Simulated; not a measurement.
# La_In in In2O3 (R-3c), charge 0

One charge state (0) of a substitutional impurity in In2O3 (R-3c), run in a cell of 80 host atoms with 1 In taken out and 1 La put in.

Program: an electronic-structure code. Level of theory: plane-wave PAW DFT, r2SCAN; relaxation and single points of a defect supercell. Results are calculated unless marked as measured.

### 1. The starting structure

The cell holds 80 atoms: 31 In, 1 La and 48 O. Its edges and angles: a = 11.607 Å, b = 11.607 Å, c = 11.607 Å, α = 56.7°, β = 56.7°, γ = 56.7°. It derives from In2O3 (space group R-3c). Nearest the centre at fractional (0.429, 0.429, 0.429): La2 at 0.00 Å, O50 at 2.13 Å, O28 at 2.13 Å, O19 at 2.13 Å, O27 at 2.26 Å, O16 at 2.26 Å, O45 at 2.26 Å, In1 at 3.12 Å.

Screening for the image-charge correction: ε∞ = (5.22, 5.22, 4.98), ε0 = (12.14, 12.14, 15.15), computed on the host (DFPT, PBEsol, on the r2SCAN cell), and a cell off the functional's own equilibrium shifts the ionic part.

The cell's shortest repeat is 11.0 Å.

### 2. Relaxation, r2SCAN

Random displacements of about 0.05 Å break the site symmetry at the start, so that the relaxation can reach a distorted minimum if there is one. Forces are taken at one point at (¼, ¼, ¼).

File q0.relax/input.yaml:

```yaml
crystal:
  lattice:
    - [5.50869548, 3.18044685, 9.70899349]
    - [-5.50869548, 3.18044685, 9.70899349]
    - [0.0, -6.36089361, 9.70899352]
  atoms:
    - { symbol: In, position: [0.32146711, 0.32146711, 0.32146711] }
    - { symbol: La, position: [0.42853289, 0.42853289, 0.42853289] }
    - { symbol: In, position: [0.17853289, 0.17853289, 0.17853289] }
    - { symbol: In, position: [0.07146711, 0.07146711, 0.07146711] }
    - { symbol: O, position: [0.02329444, 0.375, 0.22670556] }
    - { symbol: O, position: [0.375, 0.22670556, 0.02329444] }
    - { symbol: O, position: [0.22670556, 0.02329444, 0.375] }
    - { symbol: O, position: [0.47670556, 0.125, 0.27329444] }
    - { symbol: O, position: [0.27329444, 0.47670556, 0.125] }
    - { symbol: O, position: [0.125, 0.27329444, 0.47670556] }
    - { symbol: In, position: [0.32146711, 0.32146711, 0.82146711] }
    - { symbol: In, position: [0.42853289, 0.42853289, 0.92853289] }
    - { symbol: In, position: [0.17853289, 0.17853289, 0.67853289] }
    - { symbol: In, position: [0.07146711, 0.07146711, 0.57146711] }
    - { symbol: O, position: [0.02329444, 0.375, 0.72670556] }
    - { symbol: O, position: [0.375, 0.22670556, 0.52329444] }
    - { symbol: O, position: [0.22670556, 0.02329444, 0.875] }
    - { symbol: O, position: [0.47670556, 0.125, 0.77329444] }
    - { symbol: O, position: [0.27329444, 0.47670556, 0.625] }
    - { symbol: O, position: [0.125, 0.27329444, 0.97670556] }
    - { symbol: In, position: [0.32146711, 0.82146711, 0.32146711] }
    - { symbol: In, position: [0.42853289, 0.92853289, 0.42853289] }
    - { symbol: In, position: [0.17853289, 0.67853289, 0.17853289] }
    - { symbol: In, position: [0.07146711, 0.57146711, 0.07146711] }
    - { symbol: O, position: [0.02329444, 0.875, 0.22670556] }
    - { symbol: O, position: [0.375, 0.72670556, 0.02329444] }
    - { symbol: O, position: [0.22670556, 0.52329444, 0.375] }
    - { symbol: O, position: [0.47670556, 0.625, 0.27329444] }
    - { symbol: O, position: [0.27329444, 0.97670556, 0.125] }
    - { symbol: O, position: [0.125, 0.77329444, 0.47670556] }
    - { symbol: In, position: [0.32146711, 0.82146711, 0.82146711] }
    - { symbol: In, position: [0.42853289, 0.92853289, 0.92853289] }
    - { symbol: In, position: [0.17853289, 0.67853289, 0.67853289] }
    - { symbol: In, position: [0.07146711, 0.57146711, 0.57146711] }
    - { symbol: O, position: [0.02329444, 0.875, 0.72670556] }
    - { symbol: O, position: [0.375, 0.72670556, 0.52329444] }
    - { symbol: O, position: [0.22670556, 0.52329444, 0.875] }
    - { symbol: O, position: [0.47670556, 0.625, 0.77329444] }
    - { symbol: O, position: [0.27329444, 0.97670556, 0.625] }
    - { symbol: O, position: [0.125, 0.77329444, 0.97670556] }
    - { symbol: In, position: [0.82146711, 0.32146711, 0.32146711] }
    - { symbol: In, position: [0.92853289, 0.42853289, 0.42853289] }
    - { symbol: In, position: [0.67853289, 0.17853289, 0.17853289] }
    - { symbol: In, position: [0.57146711, 0.07146711, 0.07146711] }
    - { symbol: O, position: [0.52329444, 0.375, 0.22670556] }
    - { symbol: O, position: [0.875, 0.22670556, 0.02329444] }
    - { symbol: O, position: [0.72670556, 0.02329444, 0.375] }
    - { symbol: O, position: [0.97670556, 0.125, 0.27329444] }
    - { symbol: O, position: [0.77329444, 0.47670556, 0.125] }
    - { symbol: O, position: [0.625, 0.27329444, 0.47670556] }
    - { symbol: In, position: [0.82146711, 0.32146711, 0.82146711] }
    - { symbol: In, position: [0.92853289, 0.42853289, 0.92853289] }
    - { symbol: In, position: [0.67853289, 0.17853289, 0.67853289] }
    - { symbol: In, position: [0.57146711, 0.07146711, 0.57146711] }
    - { symbol: O, position: [0.52329444, 0.375, 0.72670556] }
    - { symbol: O, position: [0.875, 0.22670556, 0.52329444] }
    - { symbol: O, position: [0.72670556, 0.02329444, 0.875] }
    - { symbol: O, position: [0.97670556, 0.125, 0.77329444] }
    - { symbol: O, position: [0.77329444, 0.47670556, 0.625] }
    - { symbol: O, position: [0.625, 0.27329444, 0.97670556] }
    - { symbol: In, position: [0.82146711, 0.82146711, 0.32146711] }
    - { symbol: In, position: [0.92853289, 0.92853289, 0.42853289] }
    - { symbol: In, position: [0.67853289, 0.67853289, 0.17853289] }
    - { symbol: In, position: [0.57146711, 0.57146711, 0.07146711] }
    - { symbol: O, position: [0.52329444, 0.875, 0.22670556] }
    - { symbol: O, position: [0.875, 0.72670556, 0.02329444] }
    - { symbol: O, position: [0.72670556, 0.52329444, 0.375] }
    - { symbol: O, position: [0.97670556, 0.625, 0.27329444] }
    - { symbol: O, position: [0.77329444, 0.97670556, 0.125] }
    - { symbol: O, position: [0.625, 0.77329444, 0.47670556] }
    - { symbol: In, position: [0.82146711, 0.82146711, 0.82146711] }
    - { symbol: In, position: [0.92853289, 0.92853289, 0.92853289] }
    - { symbol: In, position: [0.67853289, 0.67853289, 0.67853289] }
    - { symbol: In, position: [0.57146711, 0.57146711, 0.57146711] }
    - { symbol: O, position: [0.52329444, 0.875, 0.72670556] }
    - { symbol: O, position: [0.875, 0.72670556, 0.52329444] }
    - { symbol: O, position: [0.72670556, 0.52329444, 0.875] }
    - { symbol: O, position: [0.97670556, 0.625, 0.77329444] }
    - { symbol: O, position: [0.77329444, 0.97670556, 0.625] }
    - { symbol: O, position: [0.625, 0.77329444, 0.97670556] }
  host:
    repeats: [2, 2, 2]
    atoms:
      - { symbol: In, position: [0.64293421, 0.64293421, 0.64293421] }
      - { symbol: In, position: [0.85706579, 0.85706579, 0.85706579] }
      # ... 8 more atoms of the perfect host
basis:
  ecutwfc: 500
  xc_grid: 2
hamiltonian:
  xc: r2scan
  pseudopotentials: { kind: paw, paw: { folder: soft_1 } }
kpoints:
  mp_grid: { grid: [1, 1, 1], shift: [0.25, 0.25, 0.25] }
scf:
  occupations: { method: fixed }
  max_iter: 80
output:
  forces: true
  charged_corrections:
    epsilon: [5.22, 5.22, 4.98]
    static_epsilon: [12.14, 12.14, 15.15]
    defect_position: [0.428533, 0.428533, 0.428533]
relax:
  f_tol: 0.02
  max_steps: 80
  random_displacement: { amplitude: 0.05, seed: 3751 }
checkpoint:
  write: "../q0.relax.run"
  compress: false
  write_wavefunctions: true
  write_every: 100000
```

Started as:

```console
$ dft run input.yaml --threads 8 --pin off --max-ram 15073MiB --backend cpu --events-out ev --progress --plain --runs-dir out
```

Numbers of over 12 decimals in the logs are rounded to 6 here.

What it wrote:

```text
[... repeated set-up lines and file paths are left out, and long positions are rounded to six places ...]
Engine: dft, aarch64-unknown-linux-gnu
Pseudopotentials: kind: paw
Pseudopotential: In, paw, valence charge 13, recommended cutoff 500 eV (meta_gga), soft_1/In.paw
Pseudopotential: La, paw, valence charge 11, recommended cutoff 500 eV (meta_gga), soft_1/La.paw
Pseudopotential: O, paw, valence charge 6, recommended cutoff 500 eV (meta_gga), soft_1/O.paw
Functional definition: r2SCAN
  parameter k0 = 0.174
  parameter k1 = 0.065
  parameter a1 = 4.9479
  exchange = r2scan_x(k0 = k0, k1 = k1, a1 = a1)
  correlation = r2scan_c
Crystal: 80 atoms, lattice volume = 1020.616 Å³
Basis set: ecut = 500 eV, 25859 PW (Γ), exchange–correlation on 180×180×180 points (8 copies of the dense FFT grid, shifted against one another)
Bands: 431, of which v1, the nominal top of the filled ones, is band 351 counted from 1 (350 counted from 0)
Symmetry: 1 space group operations
k-points: 1
Non-local potential: In, projectors of the file, l = 0: 2, l = 1: 2, l = 2: 2, l = 3: 1
Non-local potential: La, projectors of the file, l = 0: 3, l = 1: 2, l = 2: 2, l = 3: 3
Non-local potential: O, projectors of the file, l = 0: 2, l = 1: 2, l = 2: 1
PAW form: soft (Blöchl's): semilocal exchange-correlation on the pseudo side does not see the compensation charge
PAW frozen core: In, regenerated for the run's functional (the file was generated under x = pbe(κ = 0.804, μ = 0.219515), c = pbe(β = 0.066725))
PAW frozen core: La, regenerated for the run's functional (the file was generated under x = pbe(κ = 0.804, μ = 0.219515), c = pbe(β = 0.066725))
PAW frozen core: O, regenerated for the run's functional (the file was generated under x = pbe(κ = 0.804, μ = 0.219515), c = pbe(β = 0.066725))
PAW one-centre angular grid: In, 590 points (default); XC on 160 Gauss nodes
PAW one-centre angular grid: La, 974 points (default); XC on 160 Gauss nodes
PAW one-centre angular grid: O, 302 points (default); XC on 160 Gauss nodes
Initial density: superposition of atomic densities (chi_scale 0.1, normalization cell, long waves kept (reshape's long-wave potential 0.11 eV rms))
Initial wavefunctions: pseudopotential atomic-orbital guess
Functional: x = r2scan, c = r2scan; τ floored in thin density (d = 2e-4 eV/Å³)
SCF iter   1: F=—  HF=-207555.506349 eV  |F-HF|=—  |Δ(HF+E_count)|=         —  Δρ=7.44e-2  dr2=5.32e1  dr2_τ=4.01e0  ethr=3.10e-3  ⟨swp⟩=4.0  Hψ=1250  notcnv=0  defer=71
preconditioner: auto → Resta (q_TF=auto, 2.563 Å⁻¹)  ε∞=4.3  [insulator: Δε(μ)=2.184 eV  Ē_g=16.958 eV  n_scr=294 (ndim 8)  ℏωp=30.8 eV  f_vac=0.000  ε∞_Penn≈4.3]
SCF iter   2: F=—  HF=-207547.923963 eV  |F-HF|=—  |Δ(HF+E_count)|=    7.58e0  Δρ=3.89e-2  dr2=1.27e1  dr2_τ=4.81e-1  ethr=3.10e-3  ⟨swp⟩=2.0  Hψ=828  notcnv=0  defer=78
SCF iter   3: F=—  HF=-207546.913404 eV  |F-HF|=—  |Δ(HF+E_count)|=    1.01e0  Δρ=7.34e-3  dr2=6.96e-1  dr2_τ=5.51e-2  ethr=1.80e-3  ⟨swp⟩=4.0  Hψ=728  notcnv=0  defer=76
SCF iter   4: F=—  HF=-207546.913944 eV  |F-HF|=—  |Δ(HF+E_count)|=   5.40e-4  Δρ=3.80e-3  dr2=1.07e-1  dr2_τ=1.48e-2  ethr=9.91e-5  ⟨swp⟩=2.0  Hψ=821  notcnv=0  defer=78
SCF iter   5: F=—  HF=-207546.910634 eV  |F-HF|=—  |Δ(HF+E_count)|=   3.31e-3  Δρ=1.34e-3  dr2=1.75e-2  dr2_τ=1.58e-3  ethr=1.52e-5  ⟨swp⟩=2.0  Hψ=712  notcnv=0  defer=78
SCF iter   6: F=—  HF=-207546.911733 eV  |F-HF|=—  |Δ(HF+E_count)|=   1.10e-3  Δρ=4.70e-4  dr2=2.22e-3  dr2_τ=1.63e-4  ethr=2.49e-6  ⟨swp⟩=2.0  Hψ=712  notcnv=0  defer=78
SCF iter   7: F=—  HF=-207546.913175 eV  |F-HF|=—  |Δ(HF+E_count)|=   1.44e-3  Δρ=2.09e-4  dr2=4.06e-4  dr2_τ=4.96e-5  ethr=3.16e-7  ⟨swp⟩=2.0  Hψ=711  notcnv=0  defer=78
SCF iter   8: F=—  HF=-207546.913139 eV  |F-HF|=—  |Δ(HF+E_count)|=   3.65e-5  Δρ=5.41e-5  dr2=2.96e-5  dr2_τ=2.59e-6  ethr=5.78e-8  ⟨swp⟩=2.0  Hψ=708  notcnv=0  defer=78
SCF iter   9: F=—  HF=-207546.913144 eV  |F-HF|=—  |Δ(HF+E_count)|=   5.13e-6  Δρ=3.53e-5  dr2=1.07e-5  dr2_τ=1.25e-6  ethr=1.42e-9  ⟨swp⟩=4.0  Hψ=1487  notcnv=0
SCF iter  10: F=-207546.913143 eV  HF=-207546.913143 eV  |F-HF|=1.11e-7  |Δ(HF+E_count)|=   8.70e-7  Δρ=6.04e-6  dr2=3.62e-7  dr2_τ=3.06e-8  ethr=1.42e-9  ⟨swp⟩=4.0  Hψ=1222  notcnv=0
SCF 1 converged in 10 iterations: F = -207546.913143 eV  dr2 = 3.62e-7
  greatest PAW one-centre occupation: 0.990 electrons in one spin orbital (limit 2), on the In atom at site 31 (counted from 0), in its partial waves of l = 2
relax step   1: F+E_penalty+E_count = -207546.91314292 eV  Δ(F+E_penalty+E_count) = +0.000e0 eV  max|allowed force component| = 2.979e0 eV/Å  Δτ_max = 0.0000 Å  (10 SCF iters, dr2 threshold 1.00e-5 eV, accepted)
[... the SCF cycles and remarks between the steps are left out from here to the last step ...]
relax step   2: F+E_penalty+E_count = -207549.52560661 eV  Δ(F+E_penalty+E_count) = -2.612e0 eV  max|allowed force component| = 5.991e-1 eV/Å  Δτ_max = 0.1982 Å  (7 SCF iters, dr2 threshold 1.00e-4 eV, accepted)
relax step   3: F+E_penalty+E_count = -207549.84950863 eV  Δ(F+E_penalty+E_count) = -3.239e-1 eV  max|allowed force component| = 3.006e-1 eV/Å  Δτ_max = 0.1673 Å  (7 SCF iters, dr2 threshold 2.24e-5 eV, accepted)
relax step   4: F+E_penalty+E_count = -207549.87787045 eV  Δ(F+E_penalty+E_count) = -2.836e-2 eV  max|allowed force component| = 1.038e-1 eV/Å  Δτ_max = 0.0286 Å  (7 SCF iters, dr2 threshold 5.65e-6 eV, accepted)
relax step   5: F+E_penalty+E_count = -207549.88117485 eV  Δ(F+E_penalty+E_count) = -3.304e-3 eV  max|allowed force component| = 1.700e-2 eV/Å  Δτ_max = 0.0168 Å  (6 SCF iters, dr2 threshold 1.28e-6 eV, accepted)
iter 1 solved again at ethr=7.03e-11 eV; its pass at ethr=3.10e-3 eV (dr2=4.93e-7 eV) is discarded
SCF iter   1: F=—  HF=-207549.881175 eV  |F-HF|=—  |Δ(HF+E_count)|=         —  Δρ=7.87e-6  dr2=4.93e-7  dr2_τ=5.71e-8  ethr=7.03e-11  ⟨swp⟩=1.0  Hψ=1081  notcnv=0  defer=75
SCF iter   2: F=-207549.881175 eV  HF=-207549.881175 eV  |F-HF|=1.69e-8  |Δ(HF+E_count)|=   2.47e-8  Δρ=2.60e-6  dr2=6.23e-8  dr2_τ=1.31e-8  ethr=1.42e-11  ⟨swp⟩=3.0  Hψ=1490  notcnv=0
SCF 6 converged in 2 iterations: F = -207549.881175 eV  dr2 = 6.23e-8
relax step   6: F+E_penalty+E_count = -207549.88117508 eV  Δ(F+E_penalty+E_count) = -2.316e-7 eV  max|allowed force component| = 1.709e-2 eV/Å  Δτ_max = 0.0000 Å  (2 SCF iters, accepted)
NSCF: frozen V_eff on 1 k-points
the band table was solved once a step of the walk had ended and its energy, with any forces and stress, was formed, with the checks that follow a solve (1659 applications of the Hamiltonian). They found nothing against the state; [...]
iter 1 solved again at ethr=8.87e-12 eV; its pass at ethr=3.10e-3 eV (dr2=6.23e-8 eV) is discarded
SCF iter   1: F=—  HF=-207549.881175 eV  |F-HF|=—  |Δ(HF+E_count)|=         —  Δρ=2.60e-6  dr2=6.23e-8  dr2_τ=1.31e-8  ethr=8.87e-12  ⟨swp⟩=1.0  Hψ=1197  notcnv=0
SCF iter   2: F=-207549.881175 eV  HF=-207549.881175 eV  |F-HF|=1.06e-8  |Δ(HF+E_count)|=   1.78e-8  Δρ=1.51e-6  dr2=2.31e-8  dr2_τ=1.15e-9  ethr=8.87e-12  ⟨swp⟩=3.0  Hψ=1137  notcnv=0
SCF 7 converged in 2 iterations: F = -207549.881175 eV  dr2 = 2.31e-8
NSCF: frozen V_eff on 1 k-points
the band table was solved once a step of the walk had ended and its energy, with any forces and stress, was formed, with the checks that follow a solve (1192 applications of the Hamiltonian). They found nothing against the state; [...]
SCF converged after 2 iterations
Free energy (F): -207549.881175 eV
Harris-Foulkes:  -207549.881175 eV  (|F-HF|=1.06e-8)
Internal energy: -207549.881175 eV  (E = F + TS)
E sigma→0 (E₀):  -207549.881175 eV
Fermi energy:    8.748292 eV
--- Per-component energies (eV) ---
  E_band       = -137.802021
  E_kinetic    = 15191.735853
  E_local      = -44600.526893  (includes V_loc(G=0)·N_el)
  E_nonlocal   = 12819.608811
  E_hartree    = 17614.110342
  E_xc         = -7574.425263
  E_vxc        = -7921.912356  (∫ρ·V_xc dr)
  E_paw        = -144819.997107  (= ΣΔE_a)
  E_vpaw       = -11362.973117  (= ΣTr[D̂ρ^β])
  E_aug_tail   = 0.009566  (compensation charges beyond the density's cutoff)
  E_vtau       = 508.037050  (kinetic-family band-sum trace: ∫τ·v_τ [+ j·A + Jᵃ·Aᵃ] dr)
  E_ewald      = -56208.863571
  E_core_change = 28.467086  (= ΣΔE_core)
  E_smearing   = -0.000000  (= −TS)
  E_closure    = -0.000000  (closes the sum)
  Σ components = -207549.881175   (vs F -207549.881175, Δ=0.00e0)
--- Forces (eV/Å), atoms counted from 1 ---
  atom   1  In    -0.00137085    -0.00171383    -0.01068522
  atom   2  La    -0.00027859     0.00254740     0.01716520
  [... 13 atoms left out ...]
  atom  16  O      0.00189804    -0.00101321    -0.00627585
  [... 2 atoms left out ...]
  atom  19  O     -0.00009160     0.00194469    -0.00148767
  [... 7 atoms left out ...]
  atom  27  O      0.00029233     0.00057389    -0.00671613
  atom  28  O      0.00237721    -0.00160968    -0.00256147
  [... 5 atoms left out ...]
  atom  34  In    -0.00210857    -0.00124483     0.00316059
  [... 10 atoms left out ...]
  atom  45  O      0.00020268     0.00243681    -0.00672712
  [... 4 atoms left out ...]
  atom  50  O     -0.00593790    -0.00067443    -0.00322899
  [... 13 atoms left out ...]
  atom  64  In    -0.00180707     0.00329425     0.00365134
  [... 16 atoms left out ...]
  max |Σ_I F_I| component: 4.14e-4 eV/Å
--- Band table (eV) ---
  k-point 0: bands = ["-21.3849", "-9.8223", "-9.6341", "-9.6332", [... 423 left out ...] "19.4590", "19.5002", "19.5247", "19.5307"]
--- Relaxed structure (6 steps of the walk, 6 accepted, 0 SCFs on fresh bases) ---
  F+E_penalty+E_count = -207549.88117508 eV   max|allowed force component| = 1.709e-2 eV/Å
  atoms:
    - { symbol: In, position: [0.322388, 0.322742, 0.322475] }
    - { symbol: La, position: [0.437387, 0.437706, 0.437521] }
    [... 13 atoms left out ...]
    - { symbol: O, position: [0.377597, 0.218853, 0.523985] }
    [... 2 atoms left out ...]
    - { symbol: O, position: [0.250743, 0.475134, 0.649150] }
    [... 7 atoms left out ...]
    - { symbol: O, position: [0.218480, 0.524244, 0.377707] }
    - { symbol: O, position: [0.474808, 0.649376, 0.250864] }
    [... 5 atoms left out ...]
    - { symbol: In, position: [0.064562, 0.571735, 0.574643] }
    [... 10 atoms left out ...]
    - { symbol: O, position: [0.523877, 0.377946, 0.218618] }
    [... 4 atoms left out ...]
    - { symbol: O, position: [0.649075, 0.251061, 0.474912] }
    [... 13 atoms left out ...]
    - { symbol: In, position: [0.571397, 0.574868, 0.064688] }
    [... 16 atoms left out ...]
```

The job ended after 2.6 min (8 threads of Arm Neoverse V1, shared host; peak memory 3.9 GiB).

Relaxation path:

| step | energy less that of the first step (eV) | largest force component (eV/Å) |
| --- | --- | --- |
| 1 | 0.0000 | 2.9789 |
| 2 | -2.6125 | 0.5991 |
| 3 | -2.9364 | 0.3006 |
| 4 | -2.9647 | 0.1038 |
| 5 | -2.9680 | 0.0170 |
| 6 | -2.9680 | 0.0171 |

The atoms that moved most (Å, from the sites as typed, ahead of the random displacement, the mean shift of all atoms taken out):

| atom | dx | dy | dz | length |
| --- | --- | --- | --- | --- |
| La2 | 0.000 | 0.000 | 0.267 | 0.267 |
| O50 | 0.257 | 0.017 | 0.005 | 0.258 |
| O19 | -0.114 | -0.231 | 0.005 | 0.257 |
| O28 | -0.143 | 0.214 | 0.005 | 0.257 |
| O55 | -0.012 | 0.035 | -0.074 | 0.083 |
| O36 | 0.036 | -0.007 | -0.074 | 0.082 |
| O67 | -0.024 | -0.028 | -0.073 | 0.082 |
| In21 | -0.070 | 0.032 | 0.026 | 0.081 |

The largest force component ends at 0.0171 eV/Å, within the tolerance of 0.02 eV/Å. The energy fell by 2.97 eV, counted from the randomly displaced start.

Neighbours of La2 at the end:

| atom | distance (Å) |
| --- | --- |
| O19 | 2.282 |
| O28 | 2.282 |
| O50 | 2.282 |
| O16 | 2.512 |
| O45 | 2.513 |
| O27 | 2.513 |
| In1 | 3.350 |
| In54 | 3.381 |
| In34 | 3.381 |
| In64 | 3.381 |

(Part 1 of 2 ends here.)

[Logs are printed without paths, hosts, clocks, repeated set-up lines and the standing remarks that a program may print on its own settings, such as how far it seeks lower states.]

[Hosts, paths, dates, database ids (printed as entryN), source tags and the programs' standing remarks are cut or masked in the printed files.]

[A defect's name tells the site on which it was built; relaxed atoms can leave that site.]

[For some hosts the program warned that the k-mesh of the response run may be too coarse for force constants and the static dielectric constant; such warnings are not shown here.]
